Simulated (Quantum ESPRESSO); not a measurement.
## Mg2Si (Fm-3m): zone-centre phonons

Which modes does Mg2Si (Fm-3m) have at the zone centre?

Program: Quantum ESPRESSO 7.5. Level of theory: DFT LDA, scalar-relativistic, plane waves, PseudoDojo norm-conserving pseudopotentials. Results are calculated unless marked as measured.

### Step 1. Starting point

The structure is cubic, space group Fm-3m (No. 225). The conventional cell has a = 6.350 Å, b = 6.350 Å, c = 6.350 Å, α = 90.00°, β = 90.00°, γ = 90.00°. Nearest to Mg lie 4 Si at 2.75 Å. Nearest to Si lie 8 Mg at 2.75 Å. Farther neighbours are not listed.

Structure file:

```cif
data_structure
_symmetry_space_group_name_H-M 'P 1'
_symmetry_Int_Tables_number 1
_cell_length_a 4.4901
_cell_length_b 4.4901
_cell_length_c 4.4901
_cell_angle_alpha 60.000
_cell_angle_beta 60.000
_cell_angle_gamma 60.000
_cell_volume 64.01
loop_
_atom_site_label
_atom_site_type_symbol
_atom_site_fract_x
_atom_site_fract_y
_atom_site_fract_z
_atom_site_occupancy
Mg1 Mg 0.25000 0.25000 0.25000 1
Mg2 Mg 0.75000 0.75000 0.75000 1
Si3 Si 0.00000 0.00000 0.00000 1
```

### Step 2. A probe with smearing

A cheap run with smearing and empty bands tells whether the crystal has a gap, which decides between fixed occupations and smearing later on.

The input, probe.in:

```
 &control
    calculation='scf',
    prefix='x',
    outdir='./tmp',
    pseudo_dir='./pseudo',
    tprnfor=.true.,
    tstress=.true.,
    verbosity='high',
 /
 &system
    ibrav=0,
    nat=3,
    ntyp=2,
    ecutwfc=84.0,
    occupations='smearing',
    smearing='gaussian',
    degauss=0.01,
 /
 &electrons
    conv_thr=1.0d-07,
    mixing_beta=0.7,
    electron_maxstep=100,
 /
ATOMIC_SPECIES
 Mg     24.3050  Mg.upf
 Si     28.0850  Si.upf
CELL_PARAMETERS angstrom
     0.000000000    3.175000000    3.175000000
     3.175000000    0.000000000    3.175000000
     3.175000000    3.175000000    0.000000000
ATOMIC_POSITIONS crystal
 Mg     0.250000000   0.250000000   0.250000000
 Mg     0.750000000   0.750000000   0.750000000
 Si     0.000000000   0.000000000   0.000000000
K_POINTS automatic
 6 6 6 0 0 0
```

Run with:

```console
$ OMP_NUM_THREADS=1 mpirun -n 4 pw.x -nk 4 -in probe.in > probe.out
```

Output:

```text
[banners, grids, parts of the stress and lines that vanish by symmetry left out]
Program PWSCF v.7.5
     Message from routine setup:
     using ibrav=0 with symmetry is DISCOURAGED, use correct ibrav instead
[...]
kinetic-energy cutoff     =      84.0000  Ry
     charge density cutoff     =     336.0000  Ry
     scf convergence threshold =      1.0E-07
[...]
Exchange-correlation= SLA  PW   NOGX NOGC
                           (   1   4   0   0   0   0   0)
[...]
48 Sym. Ops., with inversion, found
[...]
(     0          1          0      )
                  (     0          0          1      )
[...]
( -0.0000000  1.0000000  0.0000000 )
                  ( -0.0000000  0.0000000  1.0000000 )
[...]
(     1          0         -1      )
                  (     0          0         -1      )
[...]
(    -1          1          0      )
                  (     0          1         -1      )
[...]
( -1.0000000  0.0000000 -0.0000000 )
                  ( -0.0000000  1.0000000 -0.0000000 )
[...]
number of k points=    16  Gaussian smearing, width (Ry)=  0.0100
[...]
End of self-consistent calculation
[...]
the Fermi energy is     5.7748 ev
!    total energy              =    -245.67789802 Ry
[...]
convergence has been achieved in   7 iterations
[...]
atom    1 type  1   force =     0.00000000    0.00000000    0.00000000
     atom    2 type  1   force =    -0.00000000    0.00000000    0.00000000
     atom    3 type  2   force =     0.00000000    0.00000000   -0.00000000
[...]
Total force =     0.000000     Total SCF correction =     0.000000
[...]
total   stress  (Ry/bohr**3)                   (kbar)     P=      -23.53
[...]
XML data file, charge density, pseudopotentials, collected wavefunctions

   JOB DONE.
```

It took 3.9 s on 4 MPI ranks of Intel Xeon 6975P-C (Granite Rapids), shared host.

Read from the output:

* volume per atom: 21.34 Å³
* pressure: -2.353 GPa
* gap on the k-mesh: 0.1613 eV

A gap of 0.16 eV on this mesh is too small to trust, so smearing is kept; the start stands at -2.4 GPa.

### Step 3. Relaxation

The relaxation runs at a cutoff a fifth above that of the response, since stress converges more slowly with the basis than frequencies do. Forces and stress are brought to rest with tight thresholds.

The input, relax.in:

```
 &control
    calculation='vc-relax',
    prefix='x',
    outdir='./tmp',
    pseudo_dir='./pseudo',
    tprnfor=.true.,
    tstress=.true.,
    forc_conv_thr=2.0d-05,
    etot_conv_thr=1.0d-07,
    nstep=40,
 /
 &system
    ibrav=0,
    nat=3,
    ntyp=2,
    ecutwfc=101,
    occupations='smearing',
    smearing='gaussian',
    degauss=0.002,
 /
 &electrons
    conv_thr=1.0d-11,
    mixing_beta=0.7,
    electron_maxstep=100,
 /
 &ions
 /
 &cell
    press_conv_thr=0.2,
 /
ATOMIC_SPECIES
 Mg     24.3050  Mg.upf
 Si     28.0850  Si.upf
CELL_PARAMETERS angstrom
     0.000000000    3.175000000    3.175000000
     3.175000000    0.000000000    3.175000000
     3.175000000    3.175000000    0.000000000
ATOMIC_POSITIONS crystal
 Mg     0.250000000   0.250000000   0.250000000
 Mg     0.750000000   0.750000000   0.750000000
 Si     0.000000000   0.000000000   0.000000000
K_POINTS automatic
 8 8 8 0 0 0
```

Run with:

```console
$ OMP_NUM_THREADS=1 mpirun -n 4 pw.x -nk 4 -in relax.in > relax.out
```

Output:

```text
[banners, grids, parts of the stress and lines that vanish by symmetry left out]
[banner, memory and clock lines left out]
Program PWSCF v.7.5

[...]
kinetic-energy cutoff     =     101.0000  Ry
     charge density cutoff     =     404.0000  Ry
     scf convergence threshold =      1.0E-11
[...]
energy convergence thresh.=      1.0E-07
     force convergence thresh. =      2.0E-05
     press convergence thresh. =      2.0E-01
     Exchange-correlation= SLA  PW   NOGX NOGC
                           (   1   4   0   0   0   0   0)
[...]
48 Sym. Ops., with inversion, found
[...]
number of k points=    29  Gaussian smearing, width (Ry)=  0.0020
[...]
End of self-consistent calculation
[...]
the Fermi energy is     5.7734 ev
!    total energy              =    -245.67937920 Ry
[...]
convergence has been achieved in  10 iterations
[...]
atom    1 type  1   force =    -0.00000000   -0.00000000   -0.00000000
     atom    2 type  1   force =     0.00000000    0.00000000    0.00000000
     atom    3 type  2   force =    -0.00000000   -0.00000000    0.00000000
     Total force =     0.000000     Total SCF correction =     0.000000
[...]
total   stress  (Ry/bohr**3)                   (kbar)     P=      -22.95
[...]
number of bfgs steps    =   0
[...]
CELL_PARAMETERS (angstrom)
[...]
ATOMIC_POSITIONS (crystal)
Mg               0.2500000000        0.2500000000        0.2500000000
Mg               0.7500000000        0.7500000000        0.7500000000
Si               0.0000000000        0.0000000000       -0.0000000000
[...]
New effective cutoffs (rho, wfc):  405.36  101.79
[...]
End of self-consistent calculation
[...]
the Fermi energy is     5.8653 ev
!    total energy              =    -245.68006403 Ry
[...]
convergence has been achieved in   5 iterations
[...]
atom    1 type  1   force =     0.00000000    0.00000000    0.00000000
     atom    2 type  1   force =    -0.00000000   -0.00000000   -0.00000000
     atom    3 type  2   force =     0.00000000    0.00000000    0.00000000
     Total force =     0.000000     Total SCF correction =     0.000000
[...]
total   stress  (Ry/bohr**3)                   (kbar)     P=      -17.01
[...]
number of bfgs steps    =   1
[...]
CELL_PARAMETERS (angstrom)
[...]
ATOMIC_POSITIONS (crystal)
Mg               0.2500000000        0.2500000000        0.2500000000
[...]
New effective cutoffs (rho, wfc):  410.16  102.99
[...]
End of self-consistent calculation
[...]
the Fermi energy is     6.0054 ev
!    total energy              =    -245.68069010 Ry
[...]
convergence has been achieved in   7 iterations
[...]
atom    1 type  1   force =    -0.00000000    0.00000000   -0.00000000
     atom    2 type  1   force =     0.00000000   -0.00000000    0.00000000
     atom    3 type  2   force =     0.00000000    0.00000000    0.00000000
     Total force =     0.000000     Total SCF correction =     0.000000
[...]
total   stress  (Ry/bohr**3)                   (kbar)     P=       -7.48
[...]
number of bfgs steps    =   2
[...]
CELL_PARAMETERS (angstrom)
[...]
ATOMIC_POSITIONS (crystal)
[...]
New effective cutoffs (rho, wfc):  413.91  103.94
[...]
End of self-consistent calculation
[...]
the Fermi energy is     6.1151 ev
!    total energy              =    -245.68082931 Ry
[...]
convergence has been achieved in   7 iterations
[...]
atom    1 type  1   force =    -0.00000000   -0.00000000    0.00000000
     atom    2 type  1   force =    -0.00000000    0.00000000    0.00000000
     atom    3 type  2   force =     0.00000000   -0.00000000   -0.00000000
     Total force =     0.000000     Total SCF correction =     0.000000
[...]
total   stress  (Ry/bohr**3)                   (kbar)     P=        0.37
[...]
number of bfgs steps    =   3
[...]
CELL_PARAMETERS (angstrom)
[...]
ATOMIC_POSITIONS (crystal)
[...]
New effective cutoffs (rho, wfc):  413.74  103.89
[...]
End of self-consistent calculation
[...]
the Fermi energy is     6.1100 ev
!    total energy              =    -245.68082964 Ry
[...]
convergence has been achieved in   4 iterations
[...]
atom    1 type  1   force =     0.00000000    0.00000000   -0.00000000
     atom    2 type  1   force =    -0.00000000    0.00000000   -0.00000000
     atom    3 type  2   force =     0.00000000   -0.00000000   -0.00000000
     Total force =     0.000000     Total SCF correction =     0.000000
[...]
total   stress  (Ry/bohr**3)                   (kbar)     P=       -0.01
[...]
number of bfgs steps    =   4
[...]
small trust_radius: resetting bfgs history
[...]
CELL_PARAMETERS (angstrom)
[...]
ATOMIC_POSITIONS (crystal)
[...]
New effective cutoffs (rho, wfc):  413.74  103.89
[...]
End of self-consistent calculation
[...]
the Fermi energy is     6.1100 ev
!    total energy              =    -245.68082964 Ry
[...]
convergence has been achieved in   2 iterations
[...]
atom    1 type  1   force =     0.00000000    0.00000000   -0.00000000
     atom    2 type  1   force =     0.00000000   -0.00000000   -0.00000000
     atom    3 type  2   force =    -0.00000000    0.00000000    0.00000000
     Total force =     0.000000     Total SCF correction =     0.000000
[...]
total   stress  (Ry/bohr**3)                   (kbar)     P=       -0.01
[...]
bfgs converged in   6 scf cycles and   5 bfgs steps
[...]
End of BFGS Geometry Optimization
     Final enthalpy           =    -245.6808296359 Ry
     File ./tmp/x.bfgs deleted, as requested
[...]
CELL_PARAMETERS (angstrom)
[...]
ATOMIC_POSITIONS (crystal)
[...]
Mg               0.7500000000        0.7500000000        0.7500000000
Si              -0.0000000000        0.0000000000        0.0000000000
[...]
Final scf calculation at the relaxed structure.
[...]
kinetic-energy cutoff     =     101.0000  Ry
     charge density cutoff     =     404.0000  Ry
     scf convergence threshold =      1.0E-13
[...]
press convergence thresh. =      2.0E-01
     Exchange-correlation= SLA  PW   NOGX NOGC
                           (   1   4   0   0   0   0   0)
[...]
48 Sym. Ops., with inversion, found
[...]
number of k points=    29  Gaussian smearing, width (Ry)=  0.0020
[...]
End of self-consistent calculation
[...]
the Fermi energy is     6.1100 ev
!    total energy              =    -245.68082497 Ry
[...]
convergence has been achieved in  11 iterations
[...]
atom    1 type  1   force =     0.00000000    0.00000000    0.00000000
     atom    2 type  1   force =     0.00000000    0.00000000    0.00000000
     atom    3 type  2   force =    -0.00000000    0.00000000   -0.00000000
     Total force =     0.000000     Total SCF correction =     0.000000
[...]
total   stress  (Ry/bohr**3)                   (kbar)     P=       -0.02
[...]
XML data file, charge density, pseudopotentials, collected wavefunctions
```

The job ended after 46 s (4 MPI ranks).

Relaxation path:

```csv
step,energy less that of the first step (eV),largest force (eV/Å),pressure (GPa),volume (Å³)
1,0.0000,0.0000,-2.29,64.01
2,-0.0093,0.0000,-1.70,63.27
3,-0.0178,0.0000,-0.75,62.16
4,-0.0197,0.0000,0.04,61.31
5,-0.0197,0.0000,0.00,61.35
6,-0.0197,0.0000,0.00,61.35
7,-0.0197,0.0000,0.00,61.35
```

```csv
"conventional cell, symmetrised",before,after,change
a (Å),6.350,6.261,-1.4 %
b (Å),6.350,6.261,-1.4 %
c (Å),6.350,6.261,-1.4 %
volume (Å³/atom),21.34,20.45,-4.2 %
```

Final coordinates:

```
CELL_PARAMETERS angstrom
0.00000 3.13043 3.13043
3.13043 0.00000 3.13043
3.13043 3.13043 0.00000
ATOMIC_POSITIONS crystal
Mg 0.25000 0.25000 0.25000
Mg 0.75000 0.75000 0.75000
Si 0.00000 0.00000 0.00000
```

The last row of the table of steps is pw.x's closing run on a basis chosen anew for the final cell, so its energy can jump.

Read from the output:

* volume per atom: 20.45 Å³
* pressure: -0.002 GPa
* gap on the k-mesh: 0.1158 eV

The volume changes by -4.2 % from the cell with which this run began.

### Step 4. Ground state

Perturbation theory inherits every error of the wavefunctions, so the threshold is set near the limit of the arithmetic. Smearing stays on, as the first look found no gap above 0.3 eV.

The input, scf.in:

```
 &control
    calculation='scf',
    prefix='x',
    outdir='./tmp',
    pseudo_dir='./pseudo',
    tprnfor=.true.,
    tstress=.true.,
 /
 &system
    ibrav=0,
    nat=3,
    ntyp=2,
    ecutwfc=84.0,
    occupations='smearing',
    smearing='gaussian',
    degauss=0.002,
 /
 &electrons
    conv_thr=1.0d-12,
    mixing_beta=0.7,
    electron_maxstep=100,
 /
ATOMIC_SPECIES
 Mg     24.3050  Mg.upf
 Si     28.0850  Si.upf
CELL_PARAMETERS angstrom
     0.000000000    3.130425988    3.130425988
     3.130425988    0.000000000    3.130425988
     3.130425988    3.130425988    0.000000000
ATOMIC_POSITIONS crystal
 Mg     0.250000000   0.250000000   0.250000000
 Mg     0.750000000   0.750000000   0.750000000
 Si     0.000000000   0.000000000   0.000000000
K_POINTS automatic
 8 8 8 0 0 0
```

Run with:

```console
$ OMP_NUM_THREADS=1 mpirun -n 4 pw.x -nk 4 -in scf.in > scf.out
```

Output:

```text
[banners, grids, parts of the stress and lines that vanish by symmetry left out]
[banner, memory and clock lines left out]
Program PWSCF v.7.5

[...]
kinetic-energy cutoff     =      84.0000  Ry
     charge density cutoff     =     336.0000  Ry
     scf convergence threshold =      1.0E-12
[...]
Exchange-correlation= SLA  PW   NOGX NOGC
                           (   1   4   0   0   0   0   0)
[...]
48 Sym. Ops., with inversion, found
[...]
number of k points=    29  Gaussian smearing, width (Ry)=  0.0020
[...]
End of self-consistent calculation
[...]
the Fermi energy is     6.1101 ev
!    total energy              =    -245.68075489 Ry
[...]
convergence has been achieved in  10 iterations
[...]
atom    1 type  1   force =    -0.00000000   -0.00000000    0.00000000
     atom    2 type  1   force =    -0.00000000    0.00000000    0.00000000
     atom    3 type  2   force =    -0.00000000   -0.00000000    0.00000000
     Total force =     0.000000     Total SCF correction =     0.000000
[...]
total   stress  (Ry/bohr**3)                   (kbar)     P=       -0.20
[...]
XML data file, charge density, pseudopotentials, collected wavefunctions
```

Run time: 7.3 s. Hardware: 4 MPI ranks.

Numbers from this step:

| Item | Value |
| --- | --- |
| pressure | -0.02 GPa |

The cell stands at -0.02 GPa, close enough for phonons.

(Continued in part 2 of 2.)

[Host names and launcher messages were left out of these logs when they were recorded.]

[Logs are printed without paths, hosts, clocks, repeated set-up lines and the standing remarks that a program may print on its own settings, such as how far it seeks lower states.]

[Hosts, paths, dates, database ids (printed as entryN), source tags and the programs' standing remarks are cut or masked in the printed files.]
